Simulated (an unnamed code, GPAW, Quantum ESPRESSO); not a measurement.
# Strain slopes of the gap across programs: GaS to T-HfS2 (PBEsol, PAW set soft_1)

How strongly does the gap of these monolayers follow biaxial strain, and do independent programs agree on it?

All values are computed with PBEsol, plane waves, no spin–orbit coupling. Each program relaxed the atoms itself on the same strained lattices with its own potentials. Slopes are least-squares lines over the strains that all listed programs share, where the band edge keeps its place in the zone.

| sheet | strain range (%) | unnamed code (eV per unit strain) | QE (eV per unit strain) | GPAW (eV per unit strain) |
| --- | --- | --- | --- | --- |
| GaS | +1 to +5 | -23.0 | -22.8 | -22.8 |
| Bi2Te3 | -4 to +4 | -8.8 | -9.0 | - |
| T-GeI2 | -4 to +4 | -4.6 | -4.6 | - |
| T-MgBr2 | -4 to +3 | -2.2 | -2.2 | - |
| SnO | -4 to +3 | -0.3 | -0.3 | - |
| T-CdI2 | -1 to +4 | 3.1 | 3.3 | - |
| T-SnS2 | -4 to +3 | 3.3 | 3.3 | 3.3 |
| T-ZrS2 | -4 to +5 | 12.1 | 12.0 | 12.1 |
| T-HfS2 | -4 to +4 | 12.4 | 12.2 | 12.4 |

The slopes run from -22.9 (GaS) to 12.4 eV per unit strain (T-HfS2). Programs differ by 0.1 on average and by 0.2 at most (T-CdI2), against a spread of 35.2 between the sheets.

**Worked step.** A strain of 1 % changes the gap of GaS by -22.9 × 0.01 = -0.23 eV, taking the programs' mean slope.

Agreement between programs says nothing of the functional's own error.

Wall times in the study that this comes from, which may hold more runs than are used here, on shared hosts:

| program | run | level | formula | atoms | k-mesh | cutoff | hardware | runs | wall time |
| --- | --- | --- | --- | --- | --- | --- | --- | --- | --- |
| unnamed code | relaxation of atoms | PBEsol+D3(BJ) | various | 3 to 5 | 6×6×1 | 420 eV | 4 threads of Arm Neoverse V2 | 18 | 1.6 to 9.2 s each |
| unnamed code | SCF, states at listed k-points and DOS | PBEsol | various | 3 to 5 | 6×6×1 to 12×12×1 | 420 eV | 4 threads of Arm Neoverse V2 | 18 | 3 to 13 s each |
| unnamed code | relaxation of atoms | PBEsol+D3(BJ) | various | 3 to 4 | 6×6×1 | 420 eV | 4 threads of Arm Neoverse V1 | 14 | 2.1 to 12 s each |
| unnamed code | SCF, states at listed k-points and DOS | PBEsol | various | 3 to 4 | 6×6×1 to 12×12×1 | 420 eV | 4 threads of Arm Neoverse V1 | 14 | 3.9 to 14 s each |
| unnamed code | relaxation of atoms | PBEsol+D3(BJ) | various | 3 to 5 | 6×6×1 | 420 eV | 4 threads of Intel Xeon at 2.50GHz (Skylake/Cascade Lake) | 16 | 5 to 38 s each |
| unnamed code | SCF, states at listed k-points and DOS | PBEsol | various | 3 to 5 | 6×6×1 to 12×12×1 | 420 eV | 4 threads of Intel Xeon at 2.50GHz (Skylake/Cascade Lake) | 16 | 8.3 to 39 s each |
| unnamed code | relaxation of atoms | PBEsol+D3(BJ) | Bi2Te3; CdI2 | 3 to 5 | 6×6×1 | 420 eV | 4 threads of Arm Neoverse N1 | 2 | 7.2 to 13 s each |
| unnamed code | SCF, states at listed k-points and DOS | PBEsol | Bi2Te3; CdI2 | 3 to 5 | 6×6×1 | 420 eV | 4 threads of Arm Neoverse N1 | 2 | 12 to 24 s each |
| unnamed code | relaxation of atoms | PBEsol+D3(BJ) | various | 3 | 6×6×1 | 420 eV | 4 threads of Intel Xeon Platinum 8375C at 2.90GHz (Ice Lake) | 11 | 1.3 to 2.5 s each |
| unnamed code | SCF, states at listed k-points and DOS | PBEsol | various | 3 | 6×6×1 to 12×12×1 | 420 eV | 4 threads of Intel Xeon Platinum 8375C at 2.90GHz (Ice Lake) | 11 | 2.5 to 4.4 s each |
| unnamed code | relaxation of atoms | PBEsol+D3(BJ) | MgBr2; SnO | 3 to 4 | 6×6×1 | 420 eV | 4 threads of Intel Xeon Platinum 8488C (Sapphire Rapids) | 2 | 1.2 to 7.9 s each |
| unnamed code | SCF, states at listed k-points and DOS | PBEsol | MgBr2; SnO | 3 to 4 | 8×8×1 to 12×12×1 | 420 eV | 4 threads of Intel Xeon Platinum 8488C (Sapphire Rapids) | 2 | 2.4 to 7.9 s each |
| unnamed code | relaxation of atoms | PBEsol+D3(BJ) | MgBr2 | 3 | 6×6×1 | 420 eV | 4 threads of Intel Xeon at 2.60GHz (Ice Lake) | 1 | 3 s |
| unnamed code | SCF, states at listed k-points and DOS | PBEsol | MgBr2 | 3 | 12×12×1 | 420 eV | 4 threads of Intel Xeon at 2.60GHz (Ice Lake) | 1 | 2.6 s |
| unnamed code | relaxation of atoms | PBEsol+D3(BJ) | CdI2 | 3 | 6×6×1 | 420 eV | 4 threads of Intel Xeon 6975P-C (Granite Rapids) | 1 | 2.7 s |
| unnamed code | SCF, states at listed k-points and DOS | PBEsol | CdI2 | 3 | 6×6×1 | 420 eV | 4 threads of Intel Xeon 6975P-C (Granite Rapids) | 1 | 3 s |
| unnamed code | relaxation of atoms | PBEsol+D3(BJ) | CdI2; ZrS2 | 3 | 6×6×1 | 420 eV | 4 threads of AMD EPYC (Zen 3) | 3 | 8.7 to 17 s each |
| unnamed code | SCF, states at listed k-points and DOS | PBEsol | CdI2; ZrS2 | 3 | 6×6×1 to 12×12×1 | 420 eV | 4 threads of AMD EPYC (Zen 3) | 3 | 13 to 18 s each |
| unnamed code | relaxation of atoms | PBEsol+D3(BJ) | SnS2 | 3 | 6×6×1 | 420 eV | 4 threads of Intel Xeon at 2.70GHz | 2 | 3 to 3.4 s each |
| unnamed code | SCF, states at listed k-points and DOS | PBEsol | SnS2 | 3 | 12×12×1 | 420 eV | 4 threads of Intel Xeon at 2.70GHz | 2 | 4.1 to 4.9 s each |

Each time is that of one step. Some steps read the files of earlier runs, which need not all be listed here.

[This study's Quantum ESPRESSO runs used version 7.5.]
